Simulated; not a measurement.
**Collinear magnetic orders of GdCd2**

Wanted: the moments of GdCd2 and the energy of each order that was tried.

Method: PBEsol with U = 6 eV on Gd f; plane-wave spin-polarised DFT, collinear, default PAW files, self-consistent single point.

## (1) The structure

Symmetry: P6/mmm, No. 191, hexagonal system. Conventional cell: a = 4.965 Å, b = 4.965 Å, c = 3.481 Å, α = 90.00°, β = 90.00°, γ = 120.00°. Nearest to Gd lie 12 Cd at 3.35 Å and 2 Gd at 3.48 Å. Nearest to Cd lie 3 Cd at 2.87 Å and 6 Gd at 3.35 Å. Farther neighbours are not listed.

## (2) Start 1: ferro +

The density is converged from the given moments; the state reached depends on that start.

All moments start parallel, the simplest order.

Contents of input.yaml:

```yaml
crystal:
  lattice:
    - [4.9646396048, 0.0, 0.0]
    - [-2.4823198024, 4.2995040184, 0.0]
    - [0.0, 0.0, 3.4808024]
  atoms:
    - { symbol: Gd, position: [0.0, 0.0, 0.0], spin: 7.0 }
    - { symbol: Cd, position: [0.66666667, 0.33333333, 0.5] }
    - { symbol: Cd, position: [0.33333333, 0.66666667, 0.5] }
magnetization:
  spin_polarized: true
kpoints:
  mp_grid: { grid: [10, 10, 12] }
hamiltonian:
  xc: pbesol
  hubbard:
    sites: [{ species: Gd, l: f, u_eff: 6.0 }]
    projectors: ortho-atomic
scf:
  occupations: { method: fermi_dirac, width: 0.1 }
  lower_state_search: "off"
checkpoint:
  write: ground.run
  compress: false
  write_wavefunctions: false
  write_every: 100000
output:
  write_density: true
  write_potential: true
  elf: true
  volumetric_format: npy
```

Launch:

```sh
dft run input.yaml --threads 4 --pin off --max-ram 8192MiB --backend cpu --events-out ev --progress --plain --runs-dir out
```

Numbers of over 12 decimals in the logs are rounded to 6 here.

The log of the run:

```text
Engine: dft, aarch64-unknown-linux-gnu
Pseudopotentials: kind: paw
Pseudopotential: Gd, paw, valence charge 18, recommended cutoff 420 eV (normal), Gd.paw
Pseudopotential: Cd, paw, valence charge 20, recommended cutoff 420 eV (normal), Cd.paw
Functional definition: PBEsol
  exchange = pbesol_x
  correlation = pbesol_c
Crystal: 3 atoms, lattice volume = 74.299 Å³
Basis set: ecut = 420 eV, 1469 PW (Γ)
Bands: 39, of which v1, the nominal top of the filled ones, is band 29 counted from 1 (28 counted from 0)
Symmetry: 24 space group operations
Space group: P6/mmm (ITA 191), of the structure as read, at distance tolerance 4.2e-5 Å
Magnetic group: BNS 191.233 (UNI 1463), of the structure as read, at distance tolerance 4.2e-5 Å
k-points: 98 of 1200
Non-local potential: Gd, projectors of the file, l = 0: 3, l = 1: 2, l = 2: 2, l = 3: 3
Non-local potential: Cd, projectors of the file, l = 0: 3, l = 1: 2, l = 2: 2, l = 3: 1
PAW form: soft (Blöchl's): semilocal exchange-correlation on the pseudo side does not see the compensation charge
PAW frozen core: Gd, regenerated for the run's functional, and the local potential with it (the file was generated under x = pbe(κ = 0.804, μ = 0.219515), c = pbe(β = 0.066725))
PAW frozen core: Cd, regenerated for the run's functional, and the local potential with it (the file was generated under x = pbe(κ = 0.804, μ = 0.219515), c = pbe(β = 0.066725))
PAW one-centre angular grid: Gd, 590 points (default); XC on 64 Gauss nodes
PAW one-centre angular grid: Cd, 590 points (default); XC on 64 Gauss nodes
Initial density: superposition of atomic densities (chi_scale 0.1, normalization cell)
Starting moments: Σ|m| = 7 μB on 1 of 3 sites
Initial wavefunctions: pseudopotential atomic-orbital guess
Functional: x = pbesol(κ = 0.804, μ = 0.123457), c = pbesol(β = 0.046)
SCF iter   1: F=—  HF=-25594.995826 eV  |F-HF|=—  |Δ(HF+E_count)|=         —  Δρ=2.01e-1 (↑1.61e-1 ↓2.01e-1)  dr2=2.50e0  dr2_m=2.21e1  M=8.088 μB ∫|m|=8.095 μB  β_m=1.00  ethr=3.10e-3  ⟨swp⟩=5.8  Hψ=24982  notcnv=0
preconditioner: auto → Kerker (q_TF=auto, 2.618 Å⁻¹)  [metal: Δε(μ)=0.016 eV  Ē_g=11.751 eV  σ=0.100 eV  W_gap=0.04  n_scr=26 (ndim 8)  ℏωp=27.2 eV  f_vac=0.000  D(μ)=2.03/eV (n_scr^D=8)]
spin=Collinear: Kerker preconditioning applied to the charge; magnetization (m = ρ↑ − ρ↓) channel mixes plain (no charge-response kernel on spin).
SCF iter   2: F=—  HF=-25590.804380 eV  |F-HF|=—  |Δ(HF+E_count)|=    4.19e0  Δρ=2.90e-2 (↑1.36e-2 ↓2.90e-2)  dr2=1.09e0  dr2_m=1.23e-1  M=7.879 μB ∫|m|=7.894 μB  β_m=0.30  ethr=3.10e-3  ⟨swp⟩=2.3  Hψ=15213  notcnv=0  defer=243
SCF iter   3: F=—  HF=-25594.178470 eV  |F-HF|=—  |Δ(HF+E_count)|=    3.37e0  Δρ=1.44e-2 (↑1.35e-2 ↓1.44e-2)  dr2=9.63e-2  dr2_m=1.05e-1  M=7.820 μB ∫|m|=7.835 μB  β_m=0.30  ethr=1.87e-3  ⟨swp⟩=2.3  Hψ=13759  notcnv=0  defer=244
SCF iter   4: F=—  HF=-25595.678784 eV  |F-HF|=—  |Δ(HF+E_count)|=    1.50e0  Δρ=8.73e-3 (↑8.73e-3 ↓8.39e-3)  dr2=1.48e-2  dr2_m=4.71e-2  M=7.763 μB ∫|m|=7.777 μB  β_m=0.30  ethr=1.66e-4  ⟨swp⟩=2.6  Hψ=16340  notcnv=0  defer=62
SCF iter   5: F=—  HF=-25596.367548 eV  |F-HF|=—  |Δ(HF+E_count)|=   6.89e-1  Δρ=7.34e-3 (↑7.34e-3 ↓4.79e-3)  dr2=5.87e-3  dr2_m=2.42e-2  M=7.742 μB ∫|m|=7.756 μB  β_m=0.30  ethr=2.56e-5  ⟨swp⟩=2.0  Hψ=12551  notcnv=0  defer=62
SCF iter   6: F=—  HF=-25596.703422 eV  |F-HF|=—  |Δ(HF+E_count)|=   3.36e-1  Δρ=5.32e-3 (↑5.32e-3 ↓3.10e-3)  dr2=2.63e-3  dr2_m=1.17e-2  M=7.728 μB ∫|m|=7.742 μB  β_m=0.30  ethr=1.01e-5  ⟨swp⟩=2.0  Hψ=12951  notcnv=0  defer=62
SCF iter   7: F=—  HF=-25596.870940 eV  |F-HF|=—  |Δ(HF+E_count)|=   1.68e-1  Δρ=2.77e-3 (↑2.44e-3 ↓2.77e-3)  dr2=1.72e-4  dr2_m=4.58e-3  M=7.714 μB ∫|m|=7.727 μB  β_m=0.30  ethr=4.53e-6  ⟨swp⟩=2.0  Hψ=12917  notcnv=0  defer=62
SCF iter   8: F=—  HF=-25596.953527 eV  |F-HF|=—  |Δ(HF+E_count)|=   8.26e-2  Δρ=1.87e-3 (↑1.87e-3 ↓1.77e-3)  dr2=3.74e-5  dr2_m=2.25e-3  M=7.704 μB ∫|m|=7.716 μB  β_m=0.30  ethr=2.96e-7  ⟨swp⟩=2.2  Hψ=11885  notcnv=0  defer=62
SCF iter   9: F=—  HF=-25596.995297 eV  |F-HF|=—  |Δ(HF+E_count)|=   4.18e-2  Δρ=1.31e-3 (↑1.10e-3 ↓1.31e-3)  dr2=5.08e-5  dr2_m=9.75e-4  M=7.694 μB ∫|m|=7.706 μB  β_m=0.30  ethr=6.44e-8  ⟨swp⟩=2.5  Hψ=13971  notcnv=0  defer=62
SCF iter  10: F=—  HF=-25597.016219 eV  |F-HF|=—  |Δ(HF+E_count)|=   2.09e-2  Δρ=8.80e-4 (↑8.43e-4 ↓8.80e-4)  dr2=9.34e-6  dr2_m=5.04e-4  M=7.687 μB ∫|m|=7.699 μB  β_m=0.30  ethr=6.44e-8  ⟨swp⟩=2.1  Hψ=11824  notcnv=0  defer=62
SCF iter  11: F=—  HF=-25597.026632 eV  |F-HF|=—  |Δ(HF+E_count)|=   1.04e-2  Δρ=6.29e-4 (↑6.29e-4 ↓6.09e-4)  dr2=1.33e-6  dr2_m=2.61e-4  M=7.682 μB ∫|m|=7.694 μB  β_m=0.30  ethr=1.61e-8  ⟨swp⟩=2.9  Hψ=13217  notcnv=0  defer=62
Mixer restart at iter 11: flushing history
spin-set hold released at iteration 11 (site moments contracting): the magnetisation degrees of freedom join the quasi-Newton model from the next iteration; the mixer history was flushed
SCF iter  12: F=—  HF=-25597.031800 eV  |F-HF|=—  |Δ(HF+E_count)|=   5.17e-3  Δρ=4.64e-4 (↑4.64e-4 ↓4.34e-4)  dr2=2.94e-6  dr2_m=1.36e-4  M=7.677 μB ∫|m|=7.690 μB  β_m=0.65  ethr=2.30e-9  ⟨swp⟩=3.1  Hψ=15749  notcnv=0  defer=62
SCF iter  13: F=—  HF=-25597.037049 eV  |F-HF|=—  |Δ(HF+E_count)|=   5.25e-3  Δρ=1.66e-4 (↑1.66e-4 ↓8.80e-5)  dr2=1.40e-5  dr2_m=1.03e-5  M=7.662 μB ∫|m|=7.675 μB  β_m=0.66  ethr=2.30e-9  ⟨swp⟩=3.5  Hψ=17083  notcnv=0  defer=62
SCF iter  14: F=—  HF=-25597.037052 eV  |F-HF|=—  |Δ(HF+E_count)|=   3.61e-6  Δρ=5.58e-5 (↑5.58e-5 ↓4.94e-5)  dr2=2.31e-6  dr2_m=1.65e-6  M=7.661 μB ∫|m|=7.673 μB  β_m=0.73  ethr=2.30e-9  ⟨swp⟩=2.8  Hψ=12620  notcnv=0  defer=62
SCF iter  15: F=—  HF=-25597.037056 eV  |F-HF|=—  |Δ(HF+E_count)|=   3.85e-6  Δρ=3.47e-5 (↑3.47e-5 ↓2.05e-5)  dr2=1.62e-6  dr2_m=3.95e-7  M=7.659 μB ∫|m|=7.672 μB  β_m=0.77  ethr=2.30e-9  ⟨swp⟩=2.0  Hψ=11821  notcnv=0  defer=62
SCF iter  16: F=—  HF=-25597.037057 eV  |F-HF|=—  |Δ(HF+E_count)|=   6.59e-7  Δρ=1.27e-5 (↑1.27e-5 ↓8.15e-6)  dr2=3.00e-7  dr2_m=5.09e-8  M=7.658 μB ∫|m|=7.671 μB  β_m=0.88  ethr=2.30e-9  ⟨swp⟩=2.0  Hψ=11143  notcnv=0  defer=62
SCF iter  17: F=-25597.037057 eV  HF=-25597.037057 eV  |F-HF|=5.62e-9  |Δ(HF+E_count)|=   8.51e-8  Δρ=1.87e-6 (↑1.87e-6 ↓1.54e-6)  dr2=8.80e-9  dr2_m=1.01e-9  M=7.658 μB ∫|m|=7.670 μB  ethr=1.72e-10  ⟨swp⟩=3.6  Hψ=23719  notcnv=0
the search or the solves at the SCF's close seem to have found levels that the self-consistency loop had missed (the run counts 1). By its estimate they hold under 1e-12 electrons; where the run keeps them, the occupations were computed again with them
SCF 1 converged in 17 iterations: F = -25597.037057 eV  dr2 = 8.80e-9
  greatest PAW one-centre occupation: 1.000 electrons in one spin orbital (limit 2), on the Cd atom at site 2 (counted from 0), in its partial waves of l = 0
SCF converged after 17 iterations
Magnetization: 7.6577 μB (32.8288 up, 25.1712 down)
Absolute magnetization: 7.6719 μB (∫|ρ↑−ρ↓|, with the PAW one-centre terms)
Spin contamination: 0.0226 ħ² per cell (⟨S²⟩ above its minimum at these occupations)
Per-site moments (μB) at R_I (Å): [(7.321732, 1.383252), (0.010015, 1.182364), (0.010015, 1.182364)]
Free energy (F): -25597.037057 eV
Harris-Foulkes:  -25597.037057 eV  (|F-HF|=5.62e-9)
Internal energy: -25596.967420 eV  (E = F + TS)
E sigma→0 (E₀):  -25597.002239 eV
Entropy (-TS):   -0.069636 eV (-23.212 meV/atom)
Fermi energy:    13.692788 eV
--- Per-component energies (eV) ---
  E_band       = -846.515283
  E_kinetic    = 1414.196947
  E_local      = -8197.275463  (includes V_loc(G=0)·N_el)
  E_nonlocal   = 355.895886
  E_hartree    = 3737.018617
  E_xc         = -584.886970
  E_vxc        = -697.526984  (∫ρ·V_xc dr)
  E_hubbard    = 0.062200  (on-site DFT+U / exact-exchange correction)
  E_vhub       = -20.898991  (the Hubbard potential's part of the band-sum identity)
  E_paw        = -14367.770985  (= ΣΔE_a)
  E_vpaw       = -1174.943946  (= ΣTr[D̂ρ^β])
  E_aug_tail   = 0.000024  (compensation charges beyond the density's cutoff)
  E_ewald      = -7955.552767
  E_core_change = 1.345090  (= ΣΔE_core)
  E_smearing   = -0.069636  (= −TS)
  E_closure    = -0.000000  (closes the sum)
  Σ components = -25597.037057   (vs F -25597.037057, Δ=0.00e0)
--- Band table (eV; the first three rows and the last of 196) ---
  k-point 0 ↑: bands = [... 25 lower, 5.3574, 5.3588, 5.5249, 5.5249, 6.2277, 12.5610, 12.5610, 12.9166, ... 6 higher]
  k-point 1 ↑: bands = [... 25 lower, 5.3511, 5.3812, 5.5178, 5.5178, 6.3406, 12.6716, 12.6716, 13.0758, ... 6 higher]
  k-point 2 ↑: bands = [... 25 lower, 5.3330, 5.4492, 5.4985, 5.4985, 6.6748, 12.9940, 12.9940, 13.4440, ... 6 higher]
  k-point 97 ↓: bands = [... 25 lower, 13.3782, 13.9506, 16.2871, 16.3179, 16.3376, 16.3712, 16.4196, 16.5065, ... 6 higher]
Occupation matrices written to <dir>
```

Wall time 15 s (4 threads of Arm Neoverse V1, shared host); peak memory 0.73 GiB.

Site moment by atom:

```tsv
atom	site moment (μB)
Gd1	7.32
Cd2	0.01
Cd3	0.01
```

The run ends ferromagnetic, with moments up to 7.32 μB.

Spin density in the ab plane at fractional z = 0.500, with atoms of Cd within 0.2 Å of it.

Values in e/Å³, 14 rows by 14 columns, each cell a mean:
```
 0.052  0.039  0.024  0.012  0.004  0.000 -0.002 -0.002  0.000  0.005  0.014  0.027  0.043  0.054
 0.036  0.025  0.014  0.006  0.000  0.000  0.000 -0.001  0.001  0.007  0.016  0.027  0.038  0.043
 0.021  0.013  0.006  0.000  0.000  0.003  0.003 -0.001  0.001  0.007  0.015  0.022  0.027  0.027
 0.010  0.005  0.000  0.001  0.006  0.006  0.005  0.000  0.001  0.006  0.011  0.015  0.016  0.014
 0.003  0.000  0.000  0.004  0.006  0.006  0.004 -0.001  0.000  0.003  0.006  0.007  0.007  0.005
-0.001 -0.001  0.001  0.005  0.007  0.004  0.001 -0.001 -0.001  0.000  0.001  0.001  0.001  0.000
-0.002 -0.001  0.000  0.001  0.002  0.000 -0.001 -0.002 -0.001 -0.001  0.000 -0.001 -0.001 -0.002
-0.001 -0.001 -0.001 -0.001 -0.001 -0.001 -0.001 -0.001  0.001  0.004  0.005  0.003  0.000 -0.002
 0.002  0.003  0.004  0.004  0.003  0.001 -0.001  0.000  0.004  0.006  0.006  0.003  0.000  0.000
 0.008  0.011  0.012  0.010  0.007  0.003 -0.001  0.002  0.007  0.006  0.006  0.000  0.000  0.004
 0.018  0.022  0.021  0.017  0.010  0.004 -0.001  0.001  0.005  0.004  0.001  0.000  0.006  0.012
 0.033  0.036  0.031  0.021  0.012  0.004 -0.001  0.000  0.001  0.000  0.000  0.006  0.014  0.024
 0.049  0.047  0.036  0.022  0.011  0.003 -0.001 -0.001 -0.001  0.000  0.005  0.013  0.025  0.039
 0.059  0.049  0.033  0.018  0.008  0.002 -0.001 -0.002 -0.001  0.003  0.010  0.021  0.036  0.052
```
Columns run along a (5.0 Å), rows up along b (5.0 Å). Atoms in or near the plane, at fractional coordinates: Cd at (0.67, 0.33), Cd at (0.33, 0.67).

Valence density in the ab plane at fractional z = 0.500, with atoms of Cd within 0.2 Å of it. It is the smooth field of the valence electrons, not physical close to the nuclei.

Values in e/Å³, 14 rows by 14 columns, each cell a mean:
```
 0  0  0  0  0  0  0  0  0  0  0  0  0  0
 0  0  0  0  0  1  1  1  0  0  0  0  0  0
 0  0  0  1  3  6  5  2  0  0  0  0  0  0
 0  0  1  4 12 17 10  2  0  0  0  0  0  0
 0  0  2  9 23 20  7  1  0  0  0  0  0  0
 0  1  3 10 15  8  2  0  0  0  0  0  0  0
 0  1  2  4  4  2  0  0  0  1  2  2  1  0
 0  0  1  1  1  0  0  0  2  7 10  5  1  0
 0  0  0  0  0  0  0  2  8 20 17  6  1  0
 0  0  0  0  0  0  1  4 15 23 12  3  0  0
 0  0  0  0  0  0  1  4 10  9  4  1  0  0
 0  0  0  0  0  0  1  2  3  2  1  0  0  0
 0  0  0  0  0  0  0  1  1  0  0  0  0  0
 0  0  0  0  0  0  0  0  0  0  0  0  0  0
```
Columns run along a (5.0 Å), rows up along b (5.0 Å). Atoms in or near the plane, at fractional coordinates: Cd at (0.67, 0.33), Cd at (0.33, 0.67).

ELF in the ab plane at fractional z = 0.500, with atoms of Cd within 0.2 Å of it. It is the smooth field of the valence electrons, not physical close to the nuclei.

Ten even steps from '0' (0.20) to '9' (0.86), each cell a mean:
```
01221000023200
12210110012210
22112442012222
31036852023223
20259941022112
10267520100000
00233100012200
10010000245410
21001101598410
32223103796201
22232013653112
11122002220122
00122100001221
00123210123210
```
Columns run along a (5.0 Å), rows up along b (5.0 Å). Atoms in or near the plane, at fractional coordinates: Cd at (0.67, 0.33), Cd at (0.33, 0.67).

## (3) Order 2, typed as antiferro q=(0,0,1/2) +−

Wavevectors q are in fractions of the reciprocal vectors of the first cell as typed.

Opposed moments come next; the k mesh has the same density, so that energies compare.

This order needs a doubled cell of 6 atoms.

input.yaml, the sections that differ from step 2:

```yaml
crystal:
  lattice:
    - [4.9646396048, 0.0, 0.0]
    - [-2.4823198024, 4.2995040184, 0.0]
    - [0.0, 0.0, 6.9616048]
  atoms:
    - { symbol: Gd, position: [0.0, 0.0, 0.0], spin: 7.0 }
    - { symbol: Gd, position: [0.0, 0.0, 0.5], spin: -7.0 }
    - { symbol: Cd, position: [0.66666667, 0.33333333, 0.25] }
    - { symbol: Cd, position: [0.66666667, 0.33333333, 0.75] }
    - { symbol: Cd, position: [0.33333333, 0.66666667, 0.25] }
    - { symbol: Cd, position: [0.33333333, 0.66666667, 0.75] }
kpoints:
  mp_grid: { grid: [10, 10, 6] }
# magnetization, hamiltonian, scf, checkpoint: as in step 2
# output: removed
```

The log of the run:

```text
[...]
Crystal: 6 atoms, lattice volume = 148.599 Å³
Basis set: ecut = 420 eV, 2909 PW (Γ)
Bands: 78, of which v1, the nominal top of the filled ones, is band 58 counted from 1 (57 counted from 0)
Symmetry: 24 space group operations
[...]
k-points: 56 of 600
[...]
Starting moments: Σ|m| = 14 μB on 2 of 6 sites
Starting magnetic order: antiferromagnet; a translation exchanges its spin sublattices: spin-degenerate at every k-point
[...]
SCF iter   1: F=—  HF=-51189.919025 eV  |F-HF|=—  |Δ(HF+E_count)|=         —  Δρ=1.82e-1 (↑1.82e-1 ↓1.82e-1)  dr2=5.09e0  dr2_m=4.41e1  M=0.000 μB ∫|m|=15.516 μB  β_m=1.00  ethr=3.10e-3  ⟨swp⟩=5.6  Hψ=14008  notcnv=0  defer=86
[...]
SCF iter  15: F=-51193.984793 eV  HF=-51193.984793 eV  |F-HF|=9.12e-9  |Δ(HF+E_count)|=   2.69e-8  Δρ=1.84e-6 (↑1.84e-6 ↓1.84e-6)  dr2=2.07e-8  dr2_m=1.85e-9  M=0.000 μB ∫|m|=14.705 μB  ethr=8.62e-11  ⟨swp⟩=1.9  Hψ=12622  notcnv=0
SCF 1 converged in 15 iterations: F = -51193.984793 eV  dr2 = 2.07e-8
[...]
SCF converged after 15 iterations
Magnetization: 0.0000 μB (58.0000 up, 58.0000 down)
Absolute magnetization: 14.7132 μB (∫|ρ↑−ρ↓|, with the PAW one-centre terms)
[...]
Per-site moments (μB) at R_I (Å): [(7.188044, 1.383252), (-7.188044, 1.383252), (4.552605815897649e-16, 1.182364), (-2.623196964305211e-16, 1.182364), (-2.2369890434928774e-16, 1.182364), (3.911665459658122e-16, 1.182364)]
Free energy (F): -51193.984793 eV
[...]
Internal energy: -51193.835735 eV  (E = F + TS)
E sigma→0 (E₀):  -51193.910264 eV
Entropy (-TS):   -0.149058 eV (-24.843 meV/atom)
Fermi energy:    13.726847 eV
[...]
Occupation matrices written to <dir>
```

Elapsed: 18 s, on 4 threads; peak memory 1.3 GiB.

Site moment by atom:

```tsv
atom	site moment (μB)
Gd1	7.19
Gd2	-7.19
Cd3	0.00
Cd4	0.00
Cd5	0.00
Cd6	0.00
```

The run ends antiferromagnetic, with moments up to 7.19 μB, 14.9 meV an atom above the first run in free energy.

(Part 1 of 2 ends here.)

[Logs and program files are shortened in this print: banners, set-up blocks, solver, clock and traceback lines can be left out without a mark of their own.]

[Logs are printed without paths, hosts, clocks, repeated set-up lines and the standing remarks that a program may print on its own settings, such as how far it seeks lower states.]

[Hosts, paths, dates, database ids (printed as entryN), source tags and the programs' standing remarks are cut or masked in the printed files.]

[Where a cell is said to come from a database of computed structures, the database is the Materials Project.]
